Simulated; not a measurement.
# Where Al_i (8-fold void) puts its levels in the gap of Al2O3 (R-3c)

Aim: at which Fermi levels does Al_i (8-fold void) in Al2O3 (R-3c) change its charge? The model is a cell of 80 host atoms with 1 Al put in.

Program: an electronic-structure code. Level of theory: place-levels on PBEsol runs: charge-transition levels and formation energies with image-charge correction and potential alignment at the atomic sites; PAW set soft_1. Results are calculated unless marked as measured.

**What experiment says.**

“Multi-petahertz electron interference in Cr:Al2O3 solid-state material” (2018, pmc:5906618) quotes from earlier work for Al2O3, alpha (corundum) (high-purity reference sample): band gap (optical band gap of host from absorption) 8.7 eV [literature value quoted for a high-purity sample; optical absorption edge, temperature …].

**1. The starting structure**

The cell holds 81 atoms: 33 Al and 48 O. Cell: a = 10.278 Å, b = 10.278 Å, c = 10.278 Å, α = 55.3°, β = 55.3°, γ = 55.3°. It derives from Al2O3 (space group R-3c). Nearest the centre at fractional (0.495, 0.496, 0.009): Al81 at 0.00 Å, Al63 at 1.93 Å, Al12 at 1.93 Å, O47 at 1.93 Å, O10 at 1.93 Å, O59 at 1.98 Å, O28 at 1.98 Å, O75 at 2.04 Å.

As a file:

```xyz
81
Lattice="4.7733 2.7559 8.6752 -4.7733 2.7559 8.6752 0.0000 -5.5117 8.6752" Properties=species:S:1:pos:R:3 pbc="T T T"
Al    0.0000    0.0000    8.4317
Al    0.0000    0.0000   11.0876
Al    0.0000    0.0000    1.9253
Al    0.0000    0.0000    4.5811
O     0.9268   -1.3779    5.4220
O     1.6567    0.1137    7.5908
O    -1.6567   -0.1137    5.4220
O     0.7299    1.4916    5.4220
O    -0.7299   -1.4916    7.5908
O    -0.9268    1.3779    7.5908
Al    0.0000   -2.7559   12.7694
Al    0.0000   -2.7559   15.4252
Al    0.0000   -2.7559    6.2629
Al    0.0000   -2.7559    8.9188
O     0.9268   -4.1338    9.7597
O     1.6567   -2.6422   11.9285
O    -1.6567   -2.8696    9.7597
O     0.7299   -1.2642    9.7597
O    -0.7299   -4.2475   11.9285
O    -0.9268   -1.3779   11.9285
Al   -2.3867    1.3779   12.7694
Al   -2.3867    1.3779   15.4252
Al   -2.3867    1.3779    6.2629
Al   -2.3867    1.3779    8.9188
O    -1.4598    0.0000    9.7597
O    -0.7299    1.4916   11.9285
O    -4.0434    1.2642    9.7597
O    -1.6567    2.8696    9.7597
O    -3.1166   -0.1137   11.9285
O    -3.3135    2.7559   11.9285
Al   -2.3867   -1.3779   17.1070
Al   -2.3867   -1.3779   19.7628
Al   -2.3867   -1.3779   10.6005
Al   -2.3867   -1.3779   13.2564
O    -1.4598   -2.7559   14.0973
O    -0.7299   -1.2642   16.2661
O    -4.0434   -1.4916   14.0973
O    -1.6567    0.1137   14.0973
O    -3.1166   -2.8696   16.2661
O    -3.3135    0.0000   16.2661
Al    2.3867    1.3779   12.7694
Al    2.3867    1.3779   15.4252
Al    2.3867    1.3779    6.2629
Al    2.3867    1.3779    8.9188
O     3.3135    0.0000    9.7597
O     4.0434    1.4916   11.9285
O     0.7299    1.2642    9.7597
O     3.1166    2.8696    9.7597
O     1.6567   -0.1137   11.9285
O     1.4598    2.7559   11.9285
Al    2.3867   -1.3779   17.1070
Al    2.3867   -1.3779   19.7628
Al    2.3867   -1.3779   10.6005
Al    2.3867   -1.3779   13.2564
O     3.3135   -2.7559   14.0973
O     4.0434   -1.2642   16.2661
O     0.7299   -1.4916   14.0973
O     3.1166    0.1137   14.0973
O     1.6567   -2.8696   16.2661
O     1.4598    0.0000   16.2661
Al    0.0000    2.7559   17.1070
Al    0.0000    2.7559   19.7628
Al    0.0000    2.7559   10.6005
Al    0.0000    2.7559   13.2564
O     0.9268    1.3779   14.0973
O     1.6567    2.8696   16.2661
O    -1.6567    2.6422   14.0973
O     0.7299    4.2475   14.0973
O    -0.7299    1.2642   16.2661
O    -0.9268    4.1338   16.2661
Al    0.0000    0.0000   21.4446
Al    0.0000    0.0000   24.1004
Al    0.0000    0.0000   14.9382
Al    0.0000    0.0000   17.5940
O     0.9268   -1.3779   18.4349
O     1.6567    0.1137   20.6037
O    -1.6567   -0.1137   18.4349
O     0.7299    1.4916   18.4349
O    -0.7299   -1.4916   20.6037
O    -0.9268    1.3779   20.6037
Al   -0.0052    2.6795    8.6753
```

Known beforehand: the electronic dielectric constant, (3.29, 3.29, 3.26), and the static one, (9.66, 9.66, 11.75), from a response run on this crystal (DFPT, PBEsol) at that run's own cell.

The cell's shortest repeat is 9.5 Å.

**2. The runs of each charge state**

Levels follow from differences of total energies between charge states, each relaxed by itself.

Each atom starts 0.05 Å or so off its site in a random direction. Forces are taken at one point at (¼, ¼, ¼). The cell holds 1 electron fewer than the neutral one, with a uniform background that keeps it neutral on the whole.

The sampling was tested on the host first: at the k-points planned (1x1x1 shifted 0.25 0.25 0.25) its energy lies 0.004 eV an atom from the dense-mesh value, under the bound of 0.02 eV set for this test; that bounds the host's error, not the defect's.

One of the inputs; charge, spin and start change from state to state.

Contents of qp1.relax/input.yaml:

```yaml
crystal:
  lattice:
    - [2.38665266, 1.37793456, 4.33762254]
    - [-2.38665266, 1.37793456, 4.33762254]
    - [0.0, -2.75586912, 4.33762254]
  atoms:
    - { symbol: Al, position: [0.6479532, 0.6479532, 0.6479532] }
    - { symbol: Al, position: [0.8520468, 0.8520468, 0.8520468] }
    - { symbol: Al, position: [0.1479532, 0.1479532, 0.1479532] }
    - { symbol: Al, position: [0.3520468, 0.3520468, 0.3520468] }
    - { symbol: O, position: [0.44416831, 0.05583169, 0.75] }
    - { symbol: O, position: [0.94416831, 0.25, 0.55583169] }
    - { symbol: O, position: [0.05583169, 0.75, 0.44416831] }
    - { symbol: O, position: [0.75, 0.44416831, 0.05583169] }
    - { symbol: O, position: [0.25, 0.55583169, 0.94416831] }
    - { symbol: O, position: [0.55583169, 0.94416831, 0.25] }
  supercell: [2, 2, 2]
  defects:
    - { interstitial: { symbol: Al, position: [0.494839, 0.495925, 0.009237] } }
total_charge: 1
basis:
  ecutwfc: 420
  xc_grid: 2
hamiltonian:
  xc: pbesol
  pseudopotentials: { kind: paw, paw: { folder: soft_1 }, xc_functional: pbe }
kpoints:
  mp_grid: { grid: [1, 1, 1], shift: [0.25, 0.25, 0.25] }
scf:
  occupations: { method: fixed }
  max_iter: 100
output:
  forces: true
  charged_corrections: { epsilon: [3.29, 3.29, 3.26], static_epsilon: [9.66, 9.66, 11.75] }
relax:
  f_tol: 0.02
  max_steps: 80
  random_displacement: { amplitude: 0.05, seed: 5294 }
checkpoint:
  write: "../qp1.relax.run"
  compress: false
  write_wavefunctions: true
  write_every: 100000
```

Run with:

```
> dft run input.yaml --threads 4 --pin off --max-ram 7536MiB --backend cpu --events-out ev --progress --plain --runs-dir out
```

Defect states can disperse in a cell of this size, so the energy is taken again at a 2×2×2 shifted mesh, on the relaxed structure.

The run of this state that the levels use, under PBEsol:

Contents of qp1.point/input.yaml:

```yaml
crystal:
  checkpoint: "../qp1.relax.run"
  host: checkpoint
total_charge: 1
basis:
  ecutwfc: 420
  xc_grid: 2
hamiltonian:
  xc: pbesol
  pseudopotentials: { kind: paw, paw: { folder: soft_1 }, xc_functional: pbe }
kpoints:
  mp_grid: { grid: [2, 2, 2], shift: [0.5, 0.5, 0.5] }
scf:
  occupations: { method: fermi_dirac, width: 0.01 }
  max_iter: 100
output:
  forces: true
  eigenvalues: true
  charged_corrections:
    epsilon: [3.29, 3.29, 3.26]
    static_epsilon: [9.66, 9.66, 11.75]
    defect_position: [0.494839, 0.495925, 0.009237]
  eigenstates: { localisation: true }
  populations: true
  band_densities: [{ bands: [v1, v1] }, { bands: [c1, c1] }]
  write_density: true
  write_potential: true
  volumetric_format: npy
checkpoint:
  read: "../qp1.relax.run"
  write: "../qp1.point.run"
  compress: false
  write_wavefunctions: false
  write_every: 100000
```

Relaxations under PBEsol at one point at (¼, ¼, ¼); times on 4 threads of Arm Neoverse V1, shared host:

| charge | moment (μB) | occupations | outcome | steps | largest displacement against the far atoms (Å) | time |
| --- | --- | --- | --- | --- | --- | --- |
| 0 | 1 | fixed | converged | 17 | 0.47 | 4.4 min |
| +1 | 0 | fixed | converged | 7 | 0.40 | 58 s |
| +2 | 1 | fixed | converged | 6 | 0.40 | 98 s |
| +3 | 0 | fixed | converged | 5 | 0.39 | 43 s |

Single points under PBEsol at a 2×2×2 shifted mesh; times on 4 threads of Arm Neoverse V1, shared host:

```
charge  moment (μB)  occupations    outcome     time
     0            1  fermi-dirac  converged  2.2 min
    +1            0  fermi-dirac  converged     71 s
    +2            1  fermi-dirac  converged  2.2 min
    +3            0  fermi-dirac  converged     71 s
```

Distances (Å) from Al81 to the nearest atoms after relaxation with PBEsol:

| charge | moment (μB) | 1. | 2. | 3. | 4. | 5. | 6. |
| --- | --- | --- | --- | --- | --- | --- | --- |
| 0 | 1 | O 1.94 | O 1.95 | O 1.95 | O 2.13 | O 2.14 | O 2.16 |
| +1 | 0 | O 1.87 | O 1.87 | O 1.87 | O 1.87 | O 1.87 | O 1.87 |
| +2 | 1 | O 1.87 | O 1.87 | O 1.87 | O 1.87 | O 1.87 | O 1.87 |
| +3 | 0 | O 1.87 | O 1.87 | O 1.87 | O 1.87 | O 1.87 | O 1.87 |

**3. place-levels, PBEsol**

A charged cell interacts with its images and the background, and its potential has another zero than the host's. place-levels removes the first by a point-charge model, screened by the static dielectric constant since the ions have relaxed around the charge, and the second by comparing potentials at atoms far from the defect.

The host is a run of the defect-free crystal in the same cutoffs, grids and k-points, so that basis and sampling errors cancel in part in the differences. The host is run in a cell of 10 atoms on a matching mesh. Its band edges are searched through the zone by a band path, so the gap is smaller than, or equal to, that on the mesh. Chemical potentials are energies per atom of Al (fcc), run with the same functional and cutoff.

Contents of levels.point.yaml:

```yaml
host:
  run: host.point.run
states: [q0_M1.point.run, qp1.point.run, qp2_M1.point.run, qp3.point.run]
geometry_from:
  q0_M1.point.run: q0_M1.relax.run
  qp1.point.run: qp1.relax.run
  qp2_M1.point.run: qp2_M1.relax.run
  qp3.point.run: qp3.relax.run
  host.point.run: host.relax.run
chemical_potentials:
  Al:
    energy: -524.554572
    dataset: <sha256 of the dataset>
epsilon: [3.29, 3.29, 3.26]
static_epsilon: [9.66, 9.66, 11.75]
vertical:
  - { from: qp1.point.run, to: qp1.point_neutral.run }
  - { from: qp2_M1.point.run, to: qp2_M1.point_neutral.run }
  - { from: qp3.point.run, to: qp3.point_neutral.run }
```

Run with:

```
> dft place-levels levels.point.yaml -- --threads 4 --pin off --max-ram 7536MiB
```

Numbers of over 12 decimals in the logs are rounded to 6 here.

The log of the run:

```text
[... repeated set-up lines and file paths are left out, and long positions are rounded to six places ...]
(+3/+2) 5.858 eV above the valence edge, 0.180 eV under the conduction edge; not on the lower envelope
(+2/+1) 6.053 eV above the valence edge (+6.199 eV without the band-filling correction), in the conduction band; not on the lower envelope
(+1/0) 5.492 eV above the valence edge (+5.346 eV without the band-filling correction), 0.546 eV under the conduction edge; not on the lower envelope
(+3/0) 5.801 eV above the valence edge, 0.237 eV under the conduction edge: charges between them are lowest nowhere
formation energy of charge +3: -5.680 eV with the Fermi level at the valence edge
formation energy of charge +2: +0.178 eV with the Fermi level at the valence edge
formation energy of charge +1: +6.231 eV with the Fermi level at the valence edge
formation energy of charge 0: +11.722 eV with the Fermi level at the valence edge
vertical +1 to 0: no energy, since no alignment is typed
  the change from vertical[0].from (qp1.point.run) to vertical[0].to (qp1.point_neutral.run): by its potential at epsilon [3.29, 3.29, 3.26] it stands at 0.500 0.500 1.000, with an rms radius of about 6.5 Å (3.7 3.7 3.7 Å across the planes of the cell's [...]
vertical +2 to 0: no energy, since no alignment is typed
  the change from vertical[1].from (qp2_M1.point.run) to vertical[1].to (qp2_M1.point_neutral.run): by its potential at epsilon [3.29, 3.29, 3.26] it stands at 0.500 0.500 1.000, with an rms radius of about 5.4 Å (3.1 3.1 3.1 Å across the planes of the cell's [...]
vertical +3 to 0: no energy, since no alignment is typed
  the change from vertical[2].from (qp3.point.run) to vertical[2].to (qp3.point_neutral.run): by its potential at epsilon [3.29, 3.29, 3.26] it stands at 0.500 0.500 1.000, with an rms radius of about 5.1 Å (2.9 2.9 2.9 Å across the planes of the cell's [...]
  edges by pbesol, gap 6.038 eV; the host is sampled to repeats of 19.09 Å
  the defect's cells are sampled to repeats of 19.09 Å, like sampling
  charge +3: -44383.9136 eV with its correction of +2.570 eV, at epsilon [9.66, 9.66, 11.75], aligned at sites: +0.1702 eV, mean over 28 atomic sites at or beyond 4.77 Å from the defect at [0.4948, 0.4959, 0.0092], with +0.000000 for the charge's moments and [...]
  charge +2: -44370.5506 eV with its correction of +1.383 eV, at epsilon [9.66, 9.66, 11.75], aligned at sites: +0.2341 eV, mean over 28 atomic sites at or beyond 4.77 Å from the defect at [0.4948, 0.4959, 0.0092], with +0.000000 for the charge's moments and [...]
  charge +1: -44356.8463 eV with its correction of +0.533 eV, at epsilon [9.66, 9.66, 11.75], aligned at sites: +0.3046 eV, mean over 28 atomic sites at or beyond 4.77 Å from the defect at [0.4948, 0.4959, 0.0092], with +0.000000 for the charge's moments and [...]
  charge 0: +0.000 eV for its dipole among its images, +0.000 omitted
  of states[3] (qp3.point.run): it parts from the run at its places by a charge that spreads by about 2.9 Å along one vector (1.4 Å or more is wide), by its potential at epsilon [3.29, 3.29, 3.26], taken for that of held ions (one typed too small widens it), [...]
  of states[2] (qp2_M1.point.run): it parts from the run at its places by a charge that spreads by about 3.1 Å along one vector (1.4 Å or more is wide), by its potential at epsilon [3.29, 3.29, 3.26], taken for that of held ions (one typed too small widens [...]
  of states[1] (qp1.point.run): it parts from the run at its places by a charge that spreads by about 3.7 Å along one vector (1.4 Å or more is wide), by its potential at epsilon [3.29, 3.29, 3.26], taken for that of held ions (one typed too small widens it), [...]
  of states[0] (q0_M1.point.run): its alignment with the host at atomic sites is doubtful: the mean over the far sites moves by -0.0677 eV from their farther parts to their nearer, more than 0.05 eV. [...]
  of vertical[0].from (qp1.point.run): its displacements don't fall off away from the defect: farther atoms stand 0.029 Å off the host's places. [...]
  of vertical[0].to (qp1.point_neutral.run): its displacements don't fall off away from the defect: farther atoms stand 0.029 Å off the host's places. [...]
  of vertical[1].from (qp2_M1.point.run): its displacements don't fall off away from the defect: farther atoms stand 0.03 Å off the host's places. [...]
  of vertical[1].to (qp2_M1.point_neutral.run): its displacements don't fall off away from the defect: farther atoms stand 0.03 Å off the host's places. [...]
  of vertical[2].from (qp3.point.run): its displacements don't fall off away from the defect: farther atoms stand 0.031 Å off the host's places. [...]
  of vertical[2].to (qp3.point_neutral.run): its displacements don't fall off away from the defect: farther atoms stand 0.031 Å off the host's places. [...]
```

The job ended after 0.45 s (4 threads of Arm Neoverse V1, shared host).

Levels between the charges placed, in eV above the valence top:

```csv
,gap (eV),(+3/+2),(+2/+1),(+1/0)
PBEsol,6.04,5.86,6.05,5.49
```

Corrections by state:

```csv
charge,moment (μB),image terms and alignment (eV),band filling (eV),ε used,"over the lowest of its charge, as the program ranks them, band filling apart (eV)"
+3,0.0,2.570,-,"principal values (9.66, 9.66, 11.75)",0.000
+2,1.0,1.383,-,"principal values (9.66, 9.66, 11.75)",0.000
+1,0.0,0.533,-0.146,"principal values (9.66, 9.66, 11.75)",0.000
0,1.0,0.000,-,-,0.000
```

The charged structures listed were also run neutral, and place-levels reads from each pair, by the potential or the spins, how wide the charge is by which they differ; that can be the carrier of either run.

```csv
charge,rms radius (Å),spread where it is widest against the cell (Å),wide from (Å),reading
+3,5.1,2.94,1.36,wide
+2,5.4,3.11,1.36,wide
+1,6.5,3.75,1.36,wide
```

The neutral runs of these pairs need not share the spin of the lowest neutral state, and very wide values only mean spread over the cell.

From the program's caveats on the states, each cut to its opening words:

- charge +3: it parts from the run at its places by a charge that spreads by about 2.9 Å along one vector (1.4 Å or more is wide), by its potential at epsilon [3.29, 3.29, [...]
- charge +3: its displacements don't fall off away from the defect: farther atoms stand 0.031 Å off the host's places
- charge +2 (1 μB): it parts from the run at its places by a charge that spreads by about 3.1 Å along one vector (1.4 Å or more is wide), by its potential at epsilon [3.29, 3.29, [...]
- charge +2 (1 μB): its displacements don't fall off away from the defect: farther atoms stand 0.03 Å off the host's places
- charge +2 (1 μB): its moments are held at its close (magnetization.spin_locking), by a field of 0.418 eV a Bohr magneton, and its energy and levels are of the state that this [...]
- charge +1: it parts from the run at its places by a charge that spreads by about 3.7 Å along one vector (1.4 Å or more is wide), by its potential at epsilon [3.29, 3.29, [...]
- charge +1: a band-filling correction moves a carrier to the host's band edge, which changes its energy by -0.146 eV
- charge +1: its displacements don't fall off away from the defect: farther atoms stand 0.029 Å off the host's places
- charge 0 (1 μB): its alignment with the host at atomic sites is doubtful: the mean over the far sites moves by -0.0677 eV from their farther parts to their nearer, more than [...]
- charge 0 (1 μB): its displacements don't fall off away from the defect: farther atoms stand 0.023 Å off the host's places
- charge 0 (1 μB): its moments are held at its close (magnetization.spin_locking), by a field of 0.365 eV a Bohr magneton, and its energy and levels are of the state that this [...]

The host's formation energy from the elements is -3.093 eV per atom; it sets how far the chemical potentials can move.

(Continued in part 2 of 2.)

[Logs are printed without paths, hosts, clocks, repeated set-up lines and the standing remarks that a program may print on its own settings, such as how far it seeks lower states.]

[Hosts, paths, dates, database ids (printed as entryN), source tags and the programs' standing remarks are cut or masked in the printed files.]

[Where a table of states has a column of steps, it counts the stored structures, which are thinned; the runs took as many ionic steps or more.]

[A defect's name tells the site on which it was built; relaxed atoms can leave that site.]

[For some hosts the program warned that the k-mesh of the response run may be too coarse for force constants and the static dielectric constant; such warnings are not shown here.]
